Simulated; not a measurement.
# V_O (site 1) in La2O3 (P-3m1), charge 0

How does the lattice of La2O3 (P-3m1) respond to V_O (site 1) at charge 0, and which states lie at the filling edge? The model is a cell of 30 host atoms with 1 O taken out.

Calculated with an electronic-structure code; plane-wave PAW DFT, PBEsol; relaxation and single points of a defect supercell.

**1. The starting structure**

The cell holds 29 atoms: 12 La and 17 O. Cell: a = 7.194 Å, b = 7.194 Å, c = 11.719 Å, α = 74.2°, β = 74.2°, γ = 56.1°. It derives from La2O3 (space group P-3m1). Nearest the centre at fractional (0.500, 0.500, 0.500): La20 at 2.70 Å, La4 at 2.70 Å, La14 at 2.70 Å, La11 at 2.70 Å, La12 at 2.70 Å, La13 at 2.70 Å, O26 at 3.11 Å, O6 at 3.11 Å.

Structure file:

```xyz
29
Lattice="-1.9531 3.3829 6.0410 3.9062 0.0000 6.0410 5.8593 10.1486 0.0000" Properties=species:S:1:pos:R:3 pbc="T T T"
La    1.9531    1.1276    4.5587
La    0.0000    4.5105    4.5587
La    3.9062    2.2552    7.5234
La    1.9531    5.6381    7.5234
O     1.9531    1.1276    2.1385
O     3.9062    4.5105    8.1795
O     0.0000    2.2552    3.9025
O     1.9531    5.6381    9.9435
O     0.0000    0.0000    0.0000
O     1.9531    3.3829    6.0410
La    3.9062    4.5105    4.5587
La    1.9531    7.8934    4.5587
La    5.8593    5.6381    7.5234
La    3.9062    9.0210    7.5234
O     3.9062    4.5105    2.1385
O     5.8593    7.8934    8.1795
O     1.9531    5.6381    3.9025
O     3.9062    9.0210    9.9435
O     1.9531    3.3829    0.0000
La    5.8593    7.8934    4.5587
La    3.9062   11.2762    4.5587
La    7.8124    9.0210    7.5234
La    5.8593   12.4039    7.5234
O     5.8593    7.8934    2.1385
O     7.8124   11.2762    8.1795
O     3.9062    9.0210    3.9025
O     5.8593   12.4039    9.9435
O     3.9062    6.7657    0.0000
O     5.8593   10.1486    6.0410
```

Known beforehand: the electronic dielectric constant, (4.91, 4.91, 4.84), and the static one, (26.30, 26.30, 27.07), from a response run on this crystal (DFPT, PBEsol) at that run's own cell.

The cell's shortest repeat is 6.8 Å.

The run is spin-polarised, with the moment locked to 2 μB.

**2. Relaxation, PBEsol**

Each atom starts 0.05 Å or so off its site in a random direction: a symmetric start keeps its symmetry, and would miss off-centre moves and Jahn–Teller distortions. Forces are taken at one point at (¼, ¼, ¼). The moment is locked at 2 μB to get this spin state; other moments, where tried, are runs of their own.

File q0_M2.relax/input.yaml:

```yaml
crystal:
  lattice:
    - [-1.95310231, 3.3828725, 6.04102222]
    - [3.90620468, -3.0e-08, 6.04102222]
    - [1.95310236, 3.38287247, 0.0]
  atoms:
    - { symbol: La, position: [0.21064336, 0.54397669, 0.12268997] }
    - { symbol: La, position: [0.71064336, 0.04397669, 0.62268997] }
    - { symbol: La, position: [0.28935664, 0.95602331, 0.37731003] }
    - { symbol: La, position: [0.78935664, 0.45602331, 0.87731003] }
    - { symbol: O, position: [0.01033166, 0.343665, 0.32300167] }
    - { symbol: O, position: [0.51033166, 0.843665, 0.82300167] }
    - { symbol: O, position: [0.48966834, 0.156335, 0.17699833] }
    - { symbol: O, position: [0.98966834, 0.656335, 0.67699833] }
    - { symbol: O, position: [0.0, 0.0, 0.0] }
    - { symbol: O, position: [0.5, 0.5, 0.5] }
  supercell: [1, 1, 3]
  defects: [{ vacancy: 19 }]
basis:
  ecutwfc: 420
  xc_grid: 2
hamiltonian:
  xc: pbesol
  pseudopotentials: { kind: paw, paw: { folder: soft_1 }, xc_functional: pbe }
kpoints:
  mp_grid: { grid: [1, 1, 1], shift: [0.25, 0.25, 0.25] }
magnetization:
  spin_polarized: true
  initial_magnetization: 2
  spin_locking: { lock_magnetization: hard }
scf:
  occupations: { method: fixed }
  max_iter: 80
output:
  forces: true
  charged_corrections: { epsilon: [4.91, 4.91, 4.84], static_epsilon: [26.3, 26.3, 27.07] }
relax:
  f_tol: 0.02
  max_steps: 80
  random_displacement: { amplitude: 0.05, seed: 740 }
checkpoint:
  write: "../q0_M2.relax.run"
  compress: false
  write_wavefunctions: true
  write_every: 100000
```

The run is started by

```bash
$ dft run input.yaml --threads 4 --pin off --max-ram 7536MiB --backend cpu --events-out ev --progress --plain --runs-dir out
```

Numbers of over 12 decimals in the logs are rounded to 6 here.

Log:

```text
[... repeated set-up lines and file paths are left out, and long positions are rounded to six places ...]
Engine: dft, aarch64-unknown-linux-gnu
Pseudopotentials: kind: paw
Pseudopotential: La, paw, valence charge 11, recommended cutoff 420 eV (normal), soft_1/La.paw
Pseudopotential: O, paw, valence charge 6, recommended cutoff 420 eV (normal), soft_1/O.paw
Functional definition: PBEsol
  exchange = pbesol_x
  correlation = pbesol_c
Crystal: 29 atoms, lattice volume = 478.963 Å³
Basis set: ecut = 420 eV, 9291 PW (Γ), exchange–correlation on 100×100×160 points (8 copies of the dense FFT grid, shifted against one another)
Bands: 147, of which v1, the nominal top of the filled ones, is band 117 counted from 1 (116 counted from 0)
Symmetry: 1 space group operations
k-points: 1
Non-local potential: La, projectors of the file, l = 0: 3, l = 1: 2, l = 2: 2, l = 3: 3
Non-local potential: O, projectors of the file, l = 0: 2, l = 1: 2, l = 2: 1
PAW form: soft (Blöchl's): semilocal exchange-correlation on the pseudo side does not see the compensation charge
PAW frozen core: La, regenerated for the run's functional, and the local potential with it (the file was generated under x = pbe(κ = 0.804, μ = 0.219515), c = pbe(β = 0.066725))
PAW frozen core: O, regenerated for the run's functional, and the local potential with it (the file was generated under x = pbe(κ = 0.804, μ = 0.219515), c = pbe(β = 0.066725))
PAW one-centre angular grid: La, 590 points (default); XC on 64 Gauss nodes
PAW one-centre angular grid: O, 110 points (default); XC on 64 Gauss nodes
Initial density: superposition of atomic densities (chi_scale 0.1, normalization cell, long waves kept (reshape's long-wave potential 0.49 eV rms))
Starting moments: Σ|m| = 2 μB on 29 of 29 sites
Initial wavefunctions: pseudopotential atomic-orbital guess
Functional: x = pbesol(κ = 0.804, μ = 0.123457), c = pbesol(β = 0.046)
SCF iter   1: F=—  HF=-83529.772524 eV  |F-HF|=—  |Δ(HF+E_count)|=         —  Δρ=4.35e-2 (↑4.35e-2 ↓3.83e-2)  dr2=3.75e1  dr2_m=1.49e-1  M=2.000 μB ∫|m|=2.076 μB  β_m=0.30  ethr=3.10e-3  ⟨swp⟩=4.0  Hψ=1092  notcnv=0  defer=48
preconditioner: auto → Resta (q_TF=auto, 2.421 Å⁻¹)  ε∞=5.9  [insulator: Δε(μ)=0.058 eV  Ē_g=11.077 eV  n_scr=116 (ndim 8)  ℏωp=24.6 eV  f_vac=0.000  ε∞_Penn≈5.9]
spin=Collinear: Resta preconditioning applied to the charge; magnetization (m = ρ↑ − ρ↓) channel mixes plain (no charge-response kernel on spin).
SCF iter   2: F=—  HF=-83524.491168 eV  |F-HF|=—  |Δ(HF+E_count)|=    5.28e0  Δρ=1.49e-2 (↑1.49e-2 ↓1.44e-2)  dr2=6.15e0  dr2_m=7.52e-2  M=2.000 μB ∫|m|=2.053 μB  β_m=0.35  ethr=3.10e-3  ⟨swp⟩=4.0  Hψ=540  notcnv=0  defer=55
SCF iter   3: F=—  HF=-83524.328377 eV  |F-HF|=—  |Δ(HF+E_count)|=   1.63e-1  Δρ=9.87e-3 (↑9.30e-3 ↓9.87e-3)  dr2=2.64e0  dr2_m=3.29e-2  M=2.000 μB ∫|m|=2.036 μB  β_m=0.67  ethr=2.63e-3  ⟨swp⟩=4.5  Hψ=355  notcnv=0  defer=55
SCF iter   4: F=—  HF=-83524.323664 eV  |F-HF|=—  |Δ(HF+E_count)|=   4.71e-3  Δρ=4.32e-3 (↑4.32e-3 ↓3.83e-3)  dr2=3.22e-1  dr2_m=2.98e-3  M=2.000 μB ∫|m|=2.036 μB  β_m=0.67  ethr=1.13e-3  ⟨swp⟩=7.5  Hψ=930  notcnv=0  defer=55
SCF iter   5: F=—  HF=-83524.289830 eV  |F-HF|=—  |Δ(HF+E_count)|=   3.38e-2  Δρ=1.71e-3 (↑1.71e-3 ↓1.62e-3)  dr2=6.94e-2  dr2_m=7.10e-4  M=2.000 μB ∫|m|=2.045 μB  β_m=0.73  ethr=1.38e-4  ⟨swp⟩=5.0  Hψ=509  notcnv=0  defer=55
SCF iter   6: F=—  HF=-83524.299319 eV  |F-HF|=—  |Δ(HF+E_count)|=   9.49e-3  Δρ=8.76e-4 (↑8.76e-4 ↓8.21e-4)  dr2=1.91e-2  dr2_m=1.36e-4  M=2.000 μB ∫|m|=2.053 μB  β_m=0.68  ethr=2.97e-5  ⟨swp⟩=6.0  Hψ=498  notcnv=0  defer=56
SCF iter   7: F=—  HF=-83524.300906 eV  |F-HF|=—  |Δ(HF+E_count)|=   1.59e-3  Δρ=3.42e-4 (↑3.42e-4 ↓2.92e-4)  dr2=2.75e-3  dr2_m=2.46e-5  M=2.000 μB ∫|m|=2.056 μB  β_m=0.84  ethr=8.16e-6  ⟨swp⟩=4.5  Hψ=471  notcnv=0  defer=56
SCF iter   8: F=—  HF=-83524.302050 eV  |F-HF|=—  |Δ(HF+E_count)|=   1.14e-3  Δρ=2.62e-4 (↑2.62e-4 ↓2.59e-4)  dr2=1.13e-3  dr2_m=3.23e-6  M=2.000 μB ∫|m|=2.056 μB  β_m=0.72  ethr=1.18e-6  ⟨swp⟩=4.5  Hψ=489  notcnv=0  defer=56
SCF iter   9: F=—  HF=-83524.302008 eV  |F-HF|=—  |Δ(HF+E_count)|=   4.19e-5  Δρ=8.14e-5 (↑8.14e-5 ↓8.05e-5)  dr2=1.20e-4  dr2_m=2.02e-6  M=2.000 μB ∫|m|=2.056 μB  β_m=0.74  ethr=4.84e-7  ⟨swp⟩=2.0  Hψ=460  notcnv=0  defer=56
SCF iter  10: F=—  HF=-83524.302044 eV  |F-HF|=—  |Δ(HF+E_count)|=   3.67e-5  Δρ=3.09e-5 (↑3.09e-5 ↓2.49e-5)  dr2=1.86e-5  dr2_m=8.16e-7  M=2.000 μB ∫|m|=2.056 μB  β_m=0.87  ethr=5.14e-8  ⟨swp⟩=2.0  Hψ=350  notcnv=0  defer=56
SCF iter  11: F=—  HF=-83524.302056 eV  |F-HF|=—  |Δ(HF+E_count)|=   1.17e-5  Δρ=2.14e-5 (↑2.14e-5 ↓1.62e-5)  dr2=7.83e-6  dr2_m=1.63e-7  M=2.000 μB ∫|m|=2.056 μB  β_m=0.93  ethr=4.27e-9  ⟨swp⟩=5.5  Hψ=981  notcnv=0
SCF iter  12: F=-83524.302052 eV  HF=-83524.302057 eV  |F-HF|=4.90e-6  |Δ(HF+E_count)|=   9.92e-7  Δρ=1.93e-5 (↑1.93e-5 ↓1.87e-5)  dr2=6.36e-6  dr2_m=1.30e-8  M=2.000 μB ∫|m|=2.056 μB  ethr=3.35e-9  ⟨swp⟩=4.5  Hψ=837  notcnv=0
SCF 1 converged in 12 iterations: F = -83524.302052 eV  dr2 = 6.36e-6
  greatest PAW one-centre occupation: 0.972 electrons in one spin orbital (limit 2), on the La atom at site 11 (counted from 0), in its partial waves of l = 0
relax step   1: F+E_penalty+E_count = -83524.30205214 eV  Δ(F+E_penalty+E_count) = +0.000e0 eV  max|allowed force component| = 1.505e0 eV/Å  Δτ_max = 0.0000 Å  (12 SCF iters, dr2 threshold 1.00e-5 eV, accepted)
[... the SCF cycles and remarks between the steps are left out from here to the last step ...]
relax step   2: F+E_penalty+E_count = -83525.00887982 eV  Δ(F+E_penalty+E_count) = -7.068e-1 eV  max|allowed force component| = 9.556e-1 eV/Å  Δτ_max = 0.1948 Å  (8 SCF iters, dr2 threshold 1.00e-4 eV, accepted)
relax step   3: F+E_penalty+E_count = -83525.10381581 eV  Δ(F+E_penalty+E_count) = -9.494e-2 eV  max|allowed force component| = 7.038e-1 eV/Å  Δτ_max = 0.2000 Å  (8 SCF iters, dr2 threshold 5.71e-5 eV, accepted)
relax step   4: F+E_penalty+E_count = -83525.28850174 eV  Δ(F+E_penalty+E_count) = -1.847e-1 eV  max|allowed force component| = 1.738e-1 eV/Å  Δτ_max = 0.1128 Å  (7 SCF iters, dr2 threshold 1.00e-4 eV, accepted)
relax step   5: F+E_penalty+E_count = -83525.30389931 eV  Δ(F+E_penalty+E_count) = -1.540e-2 eV  max|allowed force component| = 5.968e-2 eV/Å  Δτ_max = 0.0238 Å  (8 SCF iters, dr2 threshold 1.89e-6 eV, accepted)
relax step   6: F+E_penalty+E_count = -83525.27423027 eV  Δ(F+E_penalty+E_count) = +2.967e-2 eV  max|allowed force component| = 2.393e-1 eV/Å  Δτ_max = 0.0775 Å  (9 SCF iters, rejected (line search))
relax step   7: F+E_penalty+E_count = -83525.30947409 eV  Δ(F+E_penalty+E_count) = -5.575e-3 eV  max|allowed force component| = 3.145e-2 eV/Å  Δτ_max = 0.0257 Å  (9 SCF iters, accepted)
relax step   8: F+E_penalty+E_count = -83525.31014618 eV  Δ(F+E_penalty+E_count) = -6.721e-4 eV  max|allowed force component| = 2.382e-2 eV/Å  Δτ_max = 0.0064 Å  (7 SCF iters, accepted)
SCF iter   1: F=—  HF=-83525.311049 eV  |F-HF|=—  |Δ(HF+E_count)|=         —  Δρ=1.92e-4 (↑1.92e-4 ↓1.64e-4)  dr2=3.60e-4  dr2_m=3.97e-6  M=2.000 μB ∫|m|=2.051 μB  β_m=0.30  ethr=2.03e-6  ⟨swp⟩=5.0  Hψ=626  notcnv=0  defer=56
SCF iter   2: F=—  HF=-83525.311018 eV  |F-HF|=—  |Δ(HF+E_count)|=   3.16e-5  Δρ=1.33e-4 (↑1.33e-4 ↓1.14e-4)  dr2=1.75e-4  dr2_m=2.10e-6  M=2.000 μB ∫|m|=2.051 μB  β_m=0.62  ethr=1.54e-7  ⟨swp⟩=1.5  Hψ=317  notcnv=0  defer=56
SCF iter   3: F=—  HF=-83525.310997 eV  |F-HF|=—  |Δ(HF+E_count)|=   2.01e-5  Δρ=3.21e-5 (↑3.21e-5 ↓3.21e-5)  dr2=1.74e-5  dr2_m=4.99e-8  M=2.000 μB ∫|m|=2.051 μB  β_m=0.58  ethr=7.49e-8  ⟨swp⟩=2.0  Hψ=435  notcnv=0  defer=46
SCF iter   4: F=—  HF=-83525.310530 eV  |F-HF|=—  |Δ(HF+E_count)|=   4.68e-4  Δρ=9.53e-6 (↑9.53e-6 ↓9.51e-6)  dr2=1.74e-6  dr2_m=7.98e-9  M=2.000 μB ∫|m|=2.051 μB  β_m=0.70  ethr=7.42e-9  ⟨swp⟩=2.0  Hψ=458  notcnv=0  defer=46
SCF iter   5: F=—  HF=-83525.310530 eV  |F-HF|=—  |Δ(HF+E_count)|=   5.46e-8  Δρ=2.69e-6 (↑2.69e-6 ↓2.61e-6)  dr2=1.40e-7  dr2_m=4.30e-10  M=2.000 μB ∫|m|=2.051 μB  β_m=0.75  ethr=7.43e-10  ⟨swp⟩=2.0  Hψ=352  notcnv=0  defer=46
SCF iter   6: F=-83525.310530 eV  HF=-83525.310530 eV  |F-HF|=3.18e-8  |Δ(HF+E_count)|=   2.53e-8  Δρ=1.77e-6 (↑1.77e-6 ↓1.77e-6)  dr2=5.07e-8  dr2_m=1.14e-10  M=2.000 μB ∫|m|=2.051 μB  ethr=4.27e-11  ⟨swp⟩=4.0  Hψ=891  notcnv=0
SCF 9 converged in 6 iterations: F = -83525.310530 eV  dr2 = 5.07e-8
relax step   9: F+E_penalty+E_count = -83525.31052959 eV  Δ(F+E_penalty+E_count) = -3.834e-4 eV  max|allowed force component| = 1.134e-2 eV/Å  Δτ_max = 0.0061 Å  (6 SCF iters, accepted)
NSCF: frozen V_eff on 1 k-points
the band table was solved once a step of the walk had ended and its energy, with any forces and stress, was formed, with the checks that follow a solve (1909 applications of the Hamiltonian). They found nothing against the state; [...]
SCF converged after 6 iterations
Stability checked in part: among states of this total moment the steps that led to this state did not find it unstable. No probe was made; neither looks for a lower state of another moment (fixed_total_moment; see scf.lower_state_search)
Magnetization: 2.0000 μB (118.0000 up, 116.0000 down)
Absolute magnetization: 2.0521 μB (∫|ρ↑−ρ↓|, with the PAW one-centre terms)
Spin contamination: 0.0037 ħ² per cell (⟨S²⟩ above its minimum at these occupations)
Per-site moments (μB) at R_I (Å): [(0.00343693, 0.963563), (0.00799009, 0.959267), (0.00270875, 0.965257), [... 26 left out ...]
Free energy (F): -83525.310530 eV
Harris-Foulkes:  -83525.310530 eV  (|F-HF|=3.18e-8)
Internal energy: -83525.310530 eV  (E = F + TS)
E sigma→0 (E₀):  -83525.310530 eV
Fermi energy:    13.004348 (↑ 13.004348, ↓ 9.611450) eV
--- Per-component energies (eV) ---
  E_band       = -58.071603
  E_kinetic    = 5128.004464
  E_local      = -9066.530307  (includes V_loc(G=0)·N_el)
  E_nonlocal   = 1960.905634
  E_hartree    = 3429.094603
  E_xc         = -2928.303219
  E_vxc        = -3310.065697  (∫ρ·V_xc dr)
  E_paw        = -66615.268679  (= ΣΔE_a)
  E_vpaw       = -1628.579742  (= ΣTr[D̂ρ^β])
  E_aug_tail   = 0.012906  (compensation charges beyond the density's cutoff)
  E_ewald      = -15435.854261
  E_core_change = 2.628329  (= ΣΔE_core)
  E_smearing   = -0.000000  (= −TS)
  E_closure    = 0.000000  (closes the sum)
  Σ components = -83525.310530   (vs F -83525.310530, Δ=0.00e0)
--- Forces (eV/Å), atoms counted from 1 ---
  atom   1  La    -0.00349930     0.00547632    -0.00067900
  atom   2  La     0.00363124    -0.00590563     0.00706475
  atom   3  La     0.00373529     0.00142024     0.00687559
  atom   4  La    -0.00674643     0.00080402     0.00563413
  atom   5  O      0.00106618     0.00111295    -0.00142319
  atom   6  O      0.00878796    -0.00444525    -0.00190886
  atom   7  O      0.00378125    -0.00780564    -0.00147435
  atom   8  O     -0.00015066     0.00436438    -0.00961270
  atom   9  O      0.00047776    -0.00042710     0.00085830
  atom  10  O     -0.00246248    -0.00039514    -0.00401623
  atom  11  La    -0.01133868    -0.00540500     0.00564718
  atom  12  La     0.00069144     0.00247560    -0.00446808
  atom  13  La    -0.00180590    -0.00403181     0.00083295
  atom  14  La    -0.00008136     0.00087041    -0.00175195
  atom  15  O     -0.00311292     0.00091894     0.00226767
  atom  16  O     -0.00326087    -0.00293099     0.00268599
  atom  17  O      0.00394146     0.00430876    -0.00643095
  atom  18  O      0.00434843    -0.00156026     0.00275741
  atom  19  O      0.00228668     0.00290591     0.00353677
  atom  20  La     0.00020270    -0.00382355    -0.00008960
  atom  21  La     0.00083152     0.00238255    -0.00215029
  atom  22  La    -0.00002813    -0.00483393     0.00012674
  atom  23  La     0.00193856     0.00132610    -0.00229985
  atom  24  O     -0.00084821     0.00523326     0.00207741
  atom  25  O      0.00287469     0.00343011    -0.00591490
  atom  26  O      0.00110314     0.00128795    -0.00008703
  atom  27  O     -0.00471640     0.00401007    -0.00271030
  atom  28  O     -0.00048347     0.00031852    -0.00079978
  atom  29  O     -0.00119154    -0.00109593     0.00540123
  max |Σ_I F_I| component: 5.09e-5 eV/Å
--- Band table (eV) ---
  k-point 0 ↑: bands = ["-20.0052", "-19.8893", "-19.8437", "-19.8115", [... 139 left out ...] "14.9654", "14.9892", "15.0122", "15.0214"]
  k-point 0 ↓: bands = ["-19.9631", "-19.8520", "-19.8122", "-19.7651", [... 139 left out ...] "15.0089", "15.0285", "15.0470", "15.0630"]
--- Relaxed structure (9 steps of the walk, 8 accepted, 0 SCFs on fresh bases) ---
  F+E_penalty+E_count = -83525.31052959 eV   max|allowed force component| = 1.134e-2 eV/Å
  atoms:
    - { symbol: La, position: [0.214626, 0.546371, 0.038695] }
    - { symbol: La, position: [0.707587, 0.041566, 0.207653] }
    - { symbol: La, position: [0.287686, 0.955896, 0.124598] }
    - { symbol: La, position: [0.785087, 0.458177, 0.281333] }
    - { symbol: O, position: [0.014122, 0.343433, 0.105011] }
    - { symbol: O, position: [0.501332, 0.840716, 0.282193] }
    - { symbol: O, position: [0.486842, 0.155713, 0.060947] }
    - { symbol: O, position: [0.984180, 0.655482, 0.222003] }
    - { symbol: O, position: [0.001300, -0.004117, 0.002653] }
    - { symbol: O, position: [0.495217, 0.507847, 0.164423] }
    - { symbol: La, position: [0.193840, 0.551964, 0.370779] }
    - { symbol: La, position: [0.708996, 0.031945, 0.538835] }
    - { symbol: La, position: [0.271363, 0.982633, 0.463238] }
    - { symbol: La, position: [0.821199, 0.438104, 0.633000] }
    - { symbol: O, position: [-0.019164, 0.362463, 0.436040] }
    - { symbol: O, position: [0.526472, 0.815372, 0.601571] }
    - { symbol: O, position: [0.481875, 0.167858, 0.386790] }
    - { symbol: O, position: [1.001937, 0.664775, 0.559723] }
    - { symbol: O, position: [-0.012802, 0.001075, 0.330521] }
    - { symbol: La, position: [0.218975, 0.538036, 0.714574] }
    - { symbol: La, position: [0.715869, 0.042523, 0.876289] }
    - { symbol: La, position: [0.298529, 0.956826, 0.785805] }
    - { symbol: La, position: [0.786466, 0.459106, 0.960276] }
    - { symbol: O, position: [0.022154, 0.342750, 0.784893] }
    - { symbol: O, position: [0.511601, 0.846269, 0.940178] }
    - { symbol: O, position: [0.506524, 0.150797, 0.724864] }
    - { symbol: O, position: [0.991696, 0.657302, 0.892705] }
    - { symbol: O, position: [0.008242, 0.003018, 0.670147] }
    - { symbol: O, position: [0.507258, 0.495305, 0.835371] }
```

Wall time 92 s (4 threads of Arm Neoverse V1, shared host); peak memory 1.1 GiB.

Step by step:

```tsv
step	energy less that of the first step (eV)	largest force component (eV/Å)
1	0.0000	1.5054
2	-0.7068	0.9556
3	-0.8018	0.7038
4	-0.9864	0.1738
5	-1.0018	0.0597
6	-0.9722	0.2393
7	-1.0074	0.0314
8	-1.0081	0.0238
9	-1.0085	0.0113
```

Relaxation step 6 was tried and not accepted.

The atoms that moved most (Å, from the sites as typed, ahead of the random displacement, the mean shift of all atoms taken out):

```tsv
atom	dx	dy	dz	length
La14	-0.089	0.181	0.078	0.216
O15	0.103	-0.151	-0.071	0.196
O16	-0.177	-0.008	-0.079	0.194
La13	0.164	-0.019	0.046	0.172
O24	0.036	0.147	0.060	0.163
La4	-0.047	-0.128	-0.019	0.137
O18	0.014	0.048	0.119	0.129
La11	0.045	-0.092	-0.059	0.118
```

Final coordinates:

```xyz
29
Lattice="-1.9531 3.3829 6.0410 3.9062 0.0000 6.0410 5.8593 10.1486 0.0000" Properties=species:S:1:pos:R:3 pbc="T T T"
La    1.9418    1.1188    4.5972
La   -0.0029    4.5011    4.5257
La    3.9021    2.2377    7.5125
La    1.9048    5.5110    7.5106
O     1.9292    1.1135    2.1600
O     3.9583    4.5598    8.1073
O     0.0145    2.2655    3.8817
O     1.9390    5.5824    9.9052
O    -0.0031    0.0313   -0.0170
O     1.9799    3.3439    6.0595
La    3.9500    4.4186    4.5054
La    1.8972    7.8669    4.4760
La    6.0226    5.6192    7.5754
La    3.8164    9.2021    7.6075
O     4.0082    4.3604    2.0739
O     5.6815    7.8861    8.1061
O     1.9809    5.5555    3.9251
O     3.9195    9.0698   10.0686
O     1.9658    3.3110   -0.0708
La    5.8609    7.9927    4.5731
La    3.9024   11.3148    4.5815
La    7.7588    8.9847    7.5836
La    5.8839   12.4060    7.5245
O     5.8945    8.0405    2.2044
O     7.8153   11.2722    8.2029
O     3.8470    9.0699    3.9709
O     5.8613   12.4145    9.9616
O     3.9223    6.8290    0.0680
O     5.8387   10.1938    6.0565
```

The largest force component ends at 0.0113 eV/Å, within the tolerance of 0.02 eV/Å. The energy fell by 1.01 eV, counted from the randomly displaced start.

Neighbours of the ideal centre at the end:

```tsv
atom	distance (Å)
La20	2.735
La12	2.774
La4	2.782
La11	2.805
La13	2.854
La14	2.898
O16	2.945
O15	2.947
```

[end of part 1 of 2]

[Logs are printed without paths, hosts, clocks, repeated set-up lines and the standing remarks that a program may print on its own settings, such as how far it seeks lower states.]

[Hosts, paths, dates, database ids (printed as entryN), source tags and the programs' standing remarks are cut or masked in the printed files.]

[A defect's name tells the site on which it was built; relaxed atoms can leave that site.]

[For some hosts the program warned that the k-mesh of the response run may be too coarse for force constants and the static dielectric constant; such warnings are not shown here.]
